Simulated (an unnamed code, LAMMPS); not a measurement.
## Glassy 30Al2O3-70P2O5 (mol %) (128 atoms): a reference run and its variants

Density of this cell: 2.56 g/cm³. The cell holds 128 atoms: 12 Al, 28 P and 88 O. Its edges and angles: a = 11.908 Å, b = 11.908 Å, c = 11.908 Å, α = 90.0°, β = 90.0°, γ = 90.0°. 128 atoms (12 Al, 28 P, 88 O) placed at random at 2.49 g/cm³, melted at 4000 K for 10 ps at fixed volume with the Morse and Coulomb pair potential with partial charges (Pedone, Malavasi, Menziani, Cormack and Segre, J. Phys. Chem. B 110, 11780 (2006)). Quenched from 4000 K to 300 K at 100 K/ps and fixed volume, held 10 ps at zero pressure.

Geometry: as built.

Reference run: Kohn-Sham DFT, PBE, PAW (set soft_2), plane waves (unnamed code), cutoff 420 eV, Γ point, fixed occupations.

- r.m.s. force component: 1.548 eV/Å
- pressure: 3.409 GPa
- gap (highest filled to lowest empty level): 0.6183 eV
- SCF cycles: 11
- time: 78 s on 4 threads of AMD EPYC 7R43, shared host

**Question.** The same geometry is run again with each of these changes. How far do the results move, and how long does each run take?
- cutoff 350 eV
- k-mesh 2×2×2
- r2SCAN+rVV10 (500 eV)
- functional LDA
- cutoff 500 eV
- charge +1 (smearing 0.025 eV, spin polarised)

Differences are against the plane-wave reference (Kohn-Sham DFT, PBE, PAW (set soft_2), plane waves), whose r.m.s. force component is 1.55 eV/Å. Energies are set beside the reference only for runs with its functional, potentials and electron count. The program adds a Pulay correction for the finite basis to its stress, so pressure follows the cutoff otherwise than in a code without one. Times are for 4 threads of AMD EPYC 7R43, shared host. The reference's time includes ELF and grids, which some other runs skip.

```csv
run,"Δ force, r.m.s. (meV/Å)",share of r.m.s. force (%),Δ energy (meV/atom),Δ pressure (GPa),Δ gap (eV),cycles,time,host memory (GiB)
reference,-,-,-,-,-,11,78 s,2.4
cutoff 350 eV,7.38,0.477,59.0,-0.103,-0.0046,11,54 s,2.0
k-mesh 2×2×2,3.04,0.196,-0.345,0.0113,0.0026,11,9.8 min,6.3
r2SCAN+rVV10 (500 eV),203,13.1,-,-6.22,0.589,10,5.3 min,6.1
functional LDA,215,13.9,-,-7.45,0.0033,11,63 s,2.3
cutoff 500 eV,1.07,0.0689,-3.64,0.0229,0.001,11,82 s,3.0
"charge +1 (smearing 0.025 eV, spin polarised)",237,15.3,-,-,-,38,2.9 min,4.0
```

Among the changes of functional, dispersion, potentials or spin set against this reference, functional LDA moves the forces most, by 215 meV/Å r.m.s. (14 %). Among numerical settings the force difference runs from 1.1 meV/Å (cutoff 500 eV) to 7.4 meV/Å (cutoff 350 eV). 

[Logs are printed without paths, hosts, clocks, repeated set-up lines and the standing remarks that a program may print on its own settings, such as how far it seeks lower states.]

[Hosts, paths, dates, database ids (printed as entryN), source tags and the programs' standing remarks are cut or masked in the printed files.]
